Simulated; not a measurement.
**Collinear magnetic orders of ZrMnNi**

Wanted: the moments of ZrMnNi and the energy of each order that was tried.

Calculated with an electronic-structure code; PBEsol; plane-wave spin-polarised DFT, collinear, default PAW files, self-consistent single point.

In doubt: warnings of the run leave room for a lower electronic state (step 5), so energies may not be the lowest and differences between runs may mislead.

### Step 1. The starting structure

It takes space group Imma (No. 74, orthorhombic). The conventional cell has a = 5.007 Å, b = 5.018 Å, c = 7.070 Å, α = 90.00°, β = 90.00°, γ = 90.00°. Zr has 6 Mn at 2.93 to 2.94 Å and 6 Ni at 2.94 Å and 4 Zr at 3.05 to 3.08 Å nearest. Nearest to Mn lie 4 Ni at 2.50 Å and 2 Mn at 2.51 Å and 6 Zr at 2.93 to 2.94 Å. Ni has 4 Mn at 2.50 Å and 2 Ni at 2.50 Å and 6 Zr at 2.94 Å nearest. Farther neighbours are not listed.

### Step 2. Run 1 (ferro ++++)

The first start has every moment pointing the same way.

File input.yaml:

```yaml
crystal:
  lattice:
    - [-2.503440141, 2.5090432551, 3.535195]
    - [2.503440141, -2.5090432551, 3.535195]
    - [2.503440141, 2.5090432551, -3.535195]
  atoms:
    - { symbol: Zr, position: [0.123717, 0.873717, 0.25] }
    - { symbol: Zr, position: [0.876283, 0.126283, 0.75] }
    - { symbol: Mn, position: [0.0, 0.5, 0.5], spin: 3.5 }
    - { symbol: Mn, position: [0.5, 0.5, 0.0], spin: 3.5 }
    - { symbol: Ni, position: [0.5, 0.0, 0.0], spin: 1.0 }
    - { symbol: Ni, position: [0.5, 0.5, 0.5], spin: 1.0 }
magnetization:
  spin_polarized: true
kpoints:
  mp_grid: { grid: [10, 10, 10] }
hamiltonian:
  xc: pbesol
scf:
  occupations: { method: fermi_dirac, width: 0.1 }
checkpoint:
  write: ground.run
  compress: false
  write_wavefunctions: false
  write_every: 100000
```

Command:

```sh
$ dft run input.yaml --threads 4 --pin off --max-ram 8192MiB --backend cpu --events-out ev --progress --plain --runs-dir out
```

Numbers of over 12 decimals in the logs are rounded to 6 here.

Log:

```text
Engine: dft, aarch64-unknown-linux-gnu
Pseudopotentials: kind: paw
Pseudopotential: Zr, paw, valence charge 12, recommended cutoff 420 eV (normal), Zr.paw
Pseudopotential: Mn, paw, valence charge 15, recommended cutoff 420 eV (normal), Mn.paw
Pseudopotential: Ni, paw, valence charge 18, recommended cutoff 420 eV (normal), Ni.paw
Functional definition: PBEsol
  exchange = pbesol_x
  correlation = pbesol_c
Crystal: 6 atoms, lattice volume = 88.822 Å³
Basis set: ecut = 420 eV, 1791 PW (Γ)
Bands: 60, of which v1, the nominal top of the filled ones, is band 45 counted from 1 (44 counted from 0)
Symmetry: 8 space group operations
Space group: Imma (ITA 74), of the structure as read, at distance tolerance 4.5e-5 Å
Magnetic group: BNS 74.554 (UNI 652), of the structure as read, at distance tolerance 4.5e-5 Å
k-points: 171 of 1000
Non-local potential: Zr, projectors of the file, l = 0: 3, l = 1: 2, l = 2: 2, l = 3: 2
Non-local potential: Mn, projectors of the file, l = 0: 3, l = 1: 2, l = 2: 3, l = 3: 1
Non-local potential: Ni, projectors of the file, l = 0: 3, l = 1: 2, l = 2: 3, l = 3: 1
PAW form: soft (Blöchl's): semilocal exchange-correlation on the pseudo side does not see the compensation charge
PAW frozen core: Zr, regenerated for the run's functional, and the local potential with it (the file was generated under x = pbe(κ = 0.804, μ = 0.219515), c = pbe(β = 0.066725))
PAW frozen core: Mn, regenerated for the run's functional, and the local potential with it (the file was generated under x = pbe(κ = 0.804, μ = 0.219515), c = pbe(β = 0.066725))
PAW frozen core: Ni, regenerated for the run's functional, and the local potential with it (the file was generated under x = pbe(κ = 0.804, μ = 0.219515), c = pbe(β = 0.066725))
PAW one-centre angular grid: Zr, 590 points (default); XC on 64 Gauss nodes
PAW one-centre angular grid: Mn, 590 points (default); XC on 64 Gauss nodes
PAW one-centre angular grid: Ni, 590 points (default); XC on 64 Gauss nodes
Initial density: superposition of atomic densities (chi_scale 0.1, normalization cell)
Starting moments: Σ|m| = 9 μB on 4 of 6 sites
Initial wavefunctions: pseudopotential atomic-orbital guess
Functional: x = pbesol(κ = 0.804, μ = 0.123457), c = pbesol(β = 0.046)
SCF iter   1: F=—  HF=-27608.185787 eV  |F-HF|=—  |Δ(HF+E_count)|=         —  Δρ=1.35e-1 (↑1.35e-1 ↓6.04e-2)  dr2=6.80e0  dr2_m=6.74e0  M=4.286 μB ∫|m|=5.084 μB  β_m=0.30  ethr=3.10e-3  ⟨swp⟩=5.1  Hψ=60692  notcnv=0  defer=37
Mixer restart at iter 1: flushing history
preconditioner: auto → Kerker (q_TF=auto, 2.734 Å⁻¹)  [metal: Δε(μ)=0.003 eV  Ē_g=10.624 eV  σ=0.100 eV  W_gap=0.01  n_scr=26 (ndim 8)  ℏωp=29.0 eV  f_vac=0.000  D(μ)=7.71/eV (n_scr^D=92)]
spin=Collinear: Kerker preconditioning applied to the charge; magnetization (m = ρ↑ − ρ↓) channel mixes plain (no charge-response kernel on spin).
SCF iter   2: F=—  HF=-27604.109164 eV  |F-HF|=—  |Δ(HF+E_count)|=    4.08e0  Δρ=4.60e-2 (↑3.82e-2 ↓4.60e-2)  dr2=2.36e0  dr2_m=1.15e0  M=5.075 μB ∫|m|=6.175 μB  β_m=0.35  ethr=3.10e-3  ⟨swp⟩=2.1  Hψ=35025  notcnv=0  defer=476
SCF iter   3: F=—  HF=-27605.102220 eV  |F-HF|=—  |Δ(HF+E_count)|=   9.93e-1  Δρ=3.19e-2 (↑2.32e-2 ↓3.19e-2)  dr2=1.64e0  dr2_m=4.83e-1  M=4.971 μB ∫|m|=6.257 μB  β_m=0.66  ethr=2.62e-3  ⟨swp⟩=2.0  Hψ=24141  notcnv=0  defer=476
SCF iter   4: F=—  HF=-27606.606390 eV  |F-HF|=—  |Δ(HF+E_count)|=    1.50e0  Δρ=3.85e-2 (↑2.47e-2 ↓3.85e-2)  dr2=2.66e0  dr2_m=1.26e-1  M=4.314 μB ∫|m|=6.017 μB  β_m=0.56  ethr=1.82e-3  ⟨swp⟩=3.6  Hψ=39729  notcnv=0  defer=468
SCF iter   5: F=—  HF=-27606.278392 eV  |F-HF|=—  |Δ(HF+E_count)|=   3.28e-1  Δρ=6.00e-3 (↑6.00e-3 ↓5.13e-3)  dr2=5.98e-2  dr2_m=1.05e-2  M=4.091 μB ∫|m|=6.145 μB  β_m=0.65  ethr=1.82e-3  ⟨swp⟩=3.0  Hψ=34177  notcnv=0  defer=468
SCF iter   6: F=—  HF=-27606.362503 eV  |F-HF|=—  |Δ(HF+E_count)|=   8.41e-2  Δρ=3.60e-3 (↑3.49e-3 ↓3.60e-3)  dr2=2.69e-2  dr2_m=6.53e-4  M=4.129 μB ∫|m|=6.206 μB  β_m=0.83  ethr=6.65e-5  ⟨swp⟩=2.0  Hψ=36135  notcnv=0  defer=463
SCF iter   7: F=—  HF=-27606.380528 eV  |F-HF|=—  |Δ(HF+E_count)|=   1.80e-2  Δρ=2.32e-3 (↑2.32e-3 ↓1.07e-3)  dr2=1.98e-3  dr2_m=2.10e-3  M=4.200 μB ∫|m|=6.339 μB  β_m=0.91  ethr=2.98e-5  ⟨swp⟩=2.1  Hψ=34338  notcnv=0  defer=463
SCF iter   8: F=—  HF=-27606.380392 eV  |F-HF|=—  |Δ(HF+E_count)|=   1.35e-4  Δρ=1.31e-3 (↑1.31e-3 ↓8.70e-4)  dr2=3.57e-4  dr2_m=9.01e-4  M=4.184 μB ∫|m|=6.372 μB  β_m=0.96  ethr=2.20e-6  ⟨swp⟩=2.7  Hψ=30182  notcnv=0  defer=463
SCF iter   9: F=—  HF=-27606.380536 eV  |F-HF|=—  |Δ(HF+E_count)|=         —  Δρ=1.13e-3 (↑1.13e-3 ↓5.34e-4)  dr2=7.02e-4  dr2_m=4.50e-4  M=4.181 μB ∫|m|=6.413 μB  β_m=0.96  ethr=3.97e-7  ⟨swp⟩=2.2  Hψ=29026  notcnv=0  defer=463
Mixer restart at iter 9: flushing history
SCF iter  10: F=—  HF=-27606.380756 eV  |F-HF|=—  |Δ(HF+E_count)|=   2.19e-4  Δρ=1.10e-3 (↑1.10e-3 ↓8.43e-4)  dr2=1.74e-3  dr2_m=1.28e-4  M=4.169 μB ∫|m|=6.404 μB  β_m=0.72  ethr=3.97e-7  ⟨swp⟩=2.0  Hψ=37164  notcnv=0  defer=463
SCF iter  11: F=—  HF=-27606.380435 eV  |F-HF|=—  |Δ(HF+E_count)|=   3.20e-4  Δρ=3.97e-4 (↑2.86e-4 ↓3.97e-4)  dr2=2.46e-4  dr2_m=1.83e-5  M=4.175 μB ∫|m|=6.416 μB  β_m=0.61  ethr=3.97e-7  ⟨swp⟩=2.0  Hψ=36745  notcnv=0  defer=463
SCF iter  12: F=—  HF=-27606.380415 eV  |F-HF|=—  |Δ(HF+E_count)|=   2.04e-5  Δρ=2.99e-4 (↑2.99e-4 ↓1.37e-4)  dr2=2.06e-5  dr2_m=3.75e-5  M=4.178 μB ∫|m|=6.421 μB  β_m=0.62  ethr=2.74e-7  ⟨swp⟩=2.0  Hψ=26264  notcnv=0  defer=463
SCF iter  13: F=—  HF=-27606.380408 eV  |F-HF|=—  |Δ(HF+E_count)|=   6.62e-6  Δρ=8.09e-5 (↑4.20e-5 ↓8.09e-5)  dr2=1.06e-5  dr2_m=1.18e-6  M=4.177 μB ∫|m|=6.425 μB  β_m=0.81  ethr=2.29e-8  ⟨swp⟩=2.0  Hψ=29759  notcnv=0  defer=463
SCF iter  14: F=—  HF=-27606.380406 eV  |F-HF|=—  |Δ(HF+E_count)|=   1.99e-6  Δρ=6.23e-5 (↑6.23e-5 ↓2.98e-5)  dr2=6.33e-6  dr2_m=3.02e-7  M=4.178 μB ∫|m|=6.428 μB  β_m=0.91  ethr=1.18e-8  ⟨swp⟩=2.0  Hψ=27991  notcnv=0  defer=463
SCF iter  15: F=—  HF=-27606.380408 eV  |F-HF|=—  |Δ(HF+E_count)|=   1.19e-6  Δρ=2.85e-5 (↑2.85e-5 ↓1.23e-5)  dr2=1.19e-6  dr2_m=9.23e-8  M=4.177 μB ∫|m|=6.427 μB  β_m=0.95  ethr=7.03e-9  ⟨swp⟩=1.8  Hψ=23117  notcnv=0  defer=463
SCF iter  16: F=—  HF=-27606.380408 eV  |F-HF|=—  |Δ(HF+E_count)|=   1.15e-7  Δρ=6.88e-6 (↑6.88e-6 ↓3.02e-6)  dr2=8.45e-8  dr2_m=4.98e-9  M=4.177 μB ∫|m|=6.427 μB  β_m=0.98  ethr=1.32e-9  ⟨swp⟩=2.0  Hψ=26236  notcnv=0  defer=463
SCF iter  17: F=-27606.380408 eV  HF=-27606.380408 eV  |F-HF|=4.15e-8  |Δ(HF+E_count)|=   6.82e-9  Δρ=3.53e-6 (↑3.17e-6 ↓3.53e-6)  dr2=4.05e-8  dr2_m=4.14e-10  M=4.177 μB ∫|m|=6.427 μB  ethr=9.39e-11  ⟨swp⟩=1.0  Hψ=47925  notcnv=0
SCF 1 converged in 17 iterations: F = -27606.380408 eV  dr2 = 4.05e-8
  greatest PAW one-centre occupation: 1.001 electrons in one spin orbital (limit 2), on the Ni atom at site 5 (counted from 0), in its partial waves of l = 1
SCF converged after 17 iterations
Magnetization: 4.1769 μB (47.0885 up, 42.9115 down)
Absolute magnetization: 6.4270 μB (∫|ρ↑−ρ↓|, with the PAW one-centre terms)
Spin contamination: 0.7056 ħ² per cell (⟨S²⟩ above its minimum at these occupations)
Per-site moments (μB) at R_I (Å): [(-0.323693, 1.206568), (-0.323693, 1.206568), (2.186572, 1.032489), (2.186572, 1.032489), (0.340992, 1.032489), (0.340992, 1.032489)]
Free energy (F): -27606.380408 eV
Harris-Foulkes:  -27606.380408 eV  (|F-HF|=4.15e-8)
Internal energy: -27606.154248 eV  (E = F + TS)
E sigma→0 (E₀):  -27606.267328 eV
Entropy (-TS):   -0.226160 eV (-37.693 meV/atom)
Fermi energy:    16.571611 eV
--- Per-component energies (eV) ---
  E_band       = -1179.983988
  E_kinetic    = 1841.897716
  E_local      = -13372.671291  (includes V_loc(G=0)·N_el)
  E_nonlocal   = 1911.892202
  E_hartree    = 5561.923963
  E_xc         = -718.469493
  E_vxc        = -893.267662  (∫ρ·V_xc dr)
  E_paw        = -11522.711856  (= ΣΔE_a)
  E_vpaw       = -1791.688916  (= ΣTr[D̂ρ^β])
  E_aug_tail   = 0.000972  (compensation charges beyond the density's cutoff)
  E_ewald      = -11309.081778
  E_core_change = 1.065319  (= ΣΔE_core)
  E_smearing   = -0.226160  (= −TS)
  E_closure    = 0.000000  (closes the sum)
  Σ components = -27606.380408   (vs F -27606.380408, Δ=0.00e0)
```

Elapsed: 57 s, on 4 threads of Arm Neoverse V1, shared host; peak memory 1.4 GiB; 3.7 min of CPU time.

Reading the cycles: dr2 is the Hartree energy of the density residual (eV), the measure of convergence; HF is the Harris–Foulkes estimate of the energy, which meets the free energy F at convergence.

Site moment by atom:

| atom | site moment (μB) |
| --- | --- |
| Zr1 | -0.32 |
| Zr2 | -0.32 |
| Mn3 | 2.19 |
| Mn4 | 2.19 |
| Ni5 | 0.34 |
| Ni6 | 0.34 |

The run ends ferromagnetic, with moments up to 2.19 μB.

### Step 3. Run 2 (ferri ++−−)

Now an order with opposed moments, at the same cutoff and smearing.

input.yaml: that of step 2 with these lines changed.

```diff
@@ -10,4 +10,4 @@
     - { symbol: Mn, position: [0.5, 0.5, 0.0], spin: 3.5 }
-    - { symbol: Ni, position: [0.5, 0.0, 0.0], spin: 1.0 }
-    - { symbol: Ni, position: [0.5, 0.5, 0.5], spin: 1.0 }
+    - { symbol: Ni, position: [0.5, 0.0, 0.0], spin: -1.0 }
+    - { symbol: Ni, position: [0.5, 0.5, 0.5], spin: -1.0 }
 magnetization:
```

Log:

```text
[...]
Crystal: 6 atoms, lattice volume = 88.822 Å³
Basis set: ecut = 420 eV, 1791 PW (Γ)
Bands: 60, of which v1, the nominal top of the filled ones, is band 45 counted from 1 (44 counted from 0)
Symmetry: 8 space group operations
[...]
k-points: 171 of 1000
[...]
Starting moments: Σ|m| = 9 μB on 4 of 6 sites
[...]
SCF iter   1: F=—  HF=-27605.382199 eV  |F-HF|=—  |Δ(HF+E_count)|=         —  Δρ=6.16e-2 (↑5.58e-2 ↓6.16e-2)  dr2=5.36e0  dr2_m=1.08e0  M=4.445 μB ∫|m|=7.635 μB  β_m=0.30  ethr=3.10e-3  ⟨swp⟩=4.9  Hψ=61105  notcnv=0  defer=79
[...]
SCF iter  18: F=-27606.380408 eV  HF=-27606.380408 eV  |F-HF|=1.68e-8  |Δ(HF+E_count)|=  5.71e-10  Δρ=2.43e-6 (↑2.43e-6 ↓1.90e-6)  dr2=1.77e-8  dr2_m=2.31e-10  M=4.177 μB ∫|m|=6.427 μB  ethr=3.13e-11  ⟨swp⟩=1.3  Hψ=49081  notcnv=0
SCF 1 converged in 18 iterations: F = -27606.380408 eV  dr2 = 1.77e-8
[...]
SCF converged after 18 iterations
Magnetization: 4.1769 μB (47.0885 up, 42.9115 down)
Absolute magnetization: 6.4271 μB (∫|ρ↑−ρ↓|, with the PAW one-centre terms)
[...]
Per-site moments (μB) at R_I (Å): [(-0.323707, 1.206568), (-0.323707, 1.206568), (2.186603, 1.032489), (2.186603, 1.032489), (0.340990, 1.032489), (0.340990, 1.032489)]
Free energy (F): -27606.380408 eV
[...]
Internal energy: -27606.154248 eV  (E = F + TS)
E sigma→0 (E₀):  -27606.267328 eV
Entropy (-TS):   -0.226160 eV (-37.693 meV/atom)
Fermi energy:    16.571629 eV
[...]
```

It took 62 s on 4 threads; peak memory 1.4 GiB; 4 min of CPU time.

Site moment by atom:

| atom | site moment (μB) |
| --- | --- |
| Zr1 | -0.32 |
| Zr2 | -0.32 |
| Mn3 | 2.19 |
| Mn4 | 2.19 |
| Ni5 | 0.34 |
| Ni6 | 0.34 |

The run ends ferromagnetic, with moments up to 2.19 μB; some typed moments turned over.

### Step 4. Order 3, typed as antiferro +−+−

A self-consistent run from these starting moments shows which magnetic state they lead to.

input.yaml: that of step 3 with these lines changed.

```diff
@@ -9,4 +9,4 @@
     - { symbol: Mn, position: [0.0, 0.5, 0.5], spin: 3.5 }
-    - { symbol: Mn, position: [0.5, 0.5, 0.0], spin: 3.5 }
-    - { symbol: Ni, position: [0.5, 0.0, 0.0], spin: -1.0 }
+    - { symbol: Mn, position: [0.5, 0.5, 0.0], spin: -3.5 }
+    - { symbol: Ni, position: [0.5, 0.0, 0.0], spin: 1.0 }
     - { symbol: Ni, position: [0.5, 0.5, 0.5], spin: -1.0 }
```

Log:

```text
[...]
Crystal: 6 atoms, lattice volume = 88.822 Å³
Basis set: ecut = 420 eV, 1791 PW (Γ)
Bands: 60, of which v1, the nominal top of the filled ones, is band 45 counted from 1 (44 counted from 0)
Symmetry: 2 space group operations
[...]
k-points: 504 of 1000
[...]
Starting moments: Σ|m| = 9 μB on 4 of 6 sites
[...]
Per-site moments (μB) at R_I (Å): [(1.0924298761314748e-7, 1.206568), (1.0924298742178035e-7, 1.206568), (2.064769, 1.032489), (-2.064759, 1.032489), (1.05432049552629e-6, 1.032489), (1.155228509480293e-6, 1.032489)]
Free energy (F): -27606.419852 eV
[...]
Internal energy: -27606.173754 eV  (E = F + TS)
E sigma→0 (E₀):  -27606.296803 eV
Entropy (-TS):   -0.246098 eV (-41.016 meV/atom)
Fermi energy:    16.591966 eV
[...]
[key lines of the parts left out:]
SCF converged after 19 iterations
Magnetization: 0.0000 μB (45.0000 up, 45.0000 down)
```

It took 3.1 min on 4 threads; peak memory 3.3 GiB; 12 min of CPU time.

Site moment by atom:

| atom | site moment (μB) |
| --- | --- |
| Zr1 | 0.00 |
| Zr2 | 0.00 |
| Mn3 | 2.06 |
| Mn4 | -2.06 |
| Ni5 | 0.00 |
| Ni6 | 0.00 |

The run ends antiferromagnetic, with moments up to 2.06 μB; some typed moments fell under 0.15 μB, 6.57 meV an atom below the first run in free energy.

### Step 5. Start 4: antiferro q=(0,1/2,1/2) +−+−−+−+

Wavevectors q are in fractions of the reciprocal vectors of the first cell as typed.

The cell is doubled to 12 atoms to hold this order.

File input.yaml:

```yaml
crystal:
  lattice:
    - [-2.503440141, 2.5090432551, 3.535195]
    - [5.006880282, -5.0180865102, 7.07039]
    - [5.006880282, 0.0, 0.0]
  atoms:
    - { symbol: Zr, position: [0.123717, 0.3118585, 0.25] }
    - { symbol: Zr, position: [0.123717, 0.8118585, 0.25] }
    - { symbol: Zr, position: [0.876283, 0.6881415, 0.75] }
    - { symbol: Zr, position: [0.876283, 0.1881415, 0.75] }
    - { symbol: Mn, position: [0.0, 0.0, 0.5], spin: 3.5 }
    - { symbol: Mn, position: [0.0, 0.5, 0.5], spin: -3.5 }
    - { symbol: Mn, position: [0.5, 0.25, 0.0], spin: 3.5 }
    - { symbol: Mn, position: [0.5, 0.75, 0.0], spin: -3.5 }
    - { symbol: Ni, position: [0.5, 0.0, 0.0], spin: -1.0 }
    - { symbol: Ni, position: [0.5, 0.5, 0.0], spin: 1.0 }
    - { symbol: Ni, position: [0.5, 0.0, 0.5], spin: -1.0 }
    - { symbol: Ni, position: [0.5, 0.5, 0.5], spin: 1.0 }
magnetization:
  spin_polarized: true
kpoints:
  mp_grid: { grid: [10, 5, 10] }
hamiltonian:
  xc: pbesol
scf:
  occupations: { method: fermi_dirac, width: 0.1 }
checkpoint:
  write: ground.run
  compress: false
  write_wavefunctions: false
  write_every: 100000
```

Log:

```text
[...]
Crystal: 12 atoms, lattice volume = 177.643 Å³
Basis set: ecut = 420 eV, 3509 PW (Γ)
Bands: 119, of which v1, the nominal top of the filled ones, is band 90 counted from 1 (89 counted from 0)
Symmetry: 2 space group operations
[...]
k-points: 141 of 500 (time reversal used)
[...]
Starting moments: Σ|m| = 18 μB on 8 of 12 sites
[...]
Free energy (F): -55212.690355 eV
[...]
Internal energy: -55212.196993 eV  (E = F + TS)
E sigma→0 (E₀):  -55212.443674 eV
Entropy (-TS):   -0.493362 eV (-41.113 meV/atom)
Fermi energy:    16.564743 eV
[...]
[key lines of the parts left out:]
SCF converged after 19 iterations
Magnetization: 0.0000 μB (90.0000 up, 90.0000 down)
```

The job ended after 5.4 min (4 threads; peak memory 3.5 GiB).

The run ends antiferromagnetic, with moments up to 2.06 μB; some typed moments turned over, 5.87 meV an atom above the first run in free energy.

[end of part 1 of 2]

[Logs and program files are shortened in this print: banners, set-up blocks, solver, clock and traceback lines can be left out without a mark of their own.]

[Logs are printed without paths, hosts, clocks, repeated set-up lines and the standing remarks that a program may print on its own settings, such as how far it seeks lower states.]

[Hosts, paths, dates, database ids (printed as entryN), source tags and the programs' standing remarks are cut or masked in the printed files.]

[Where a cell is said to come from a database of computed structures, the database is the Materials Project.]
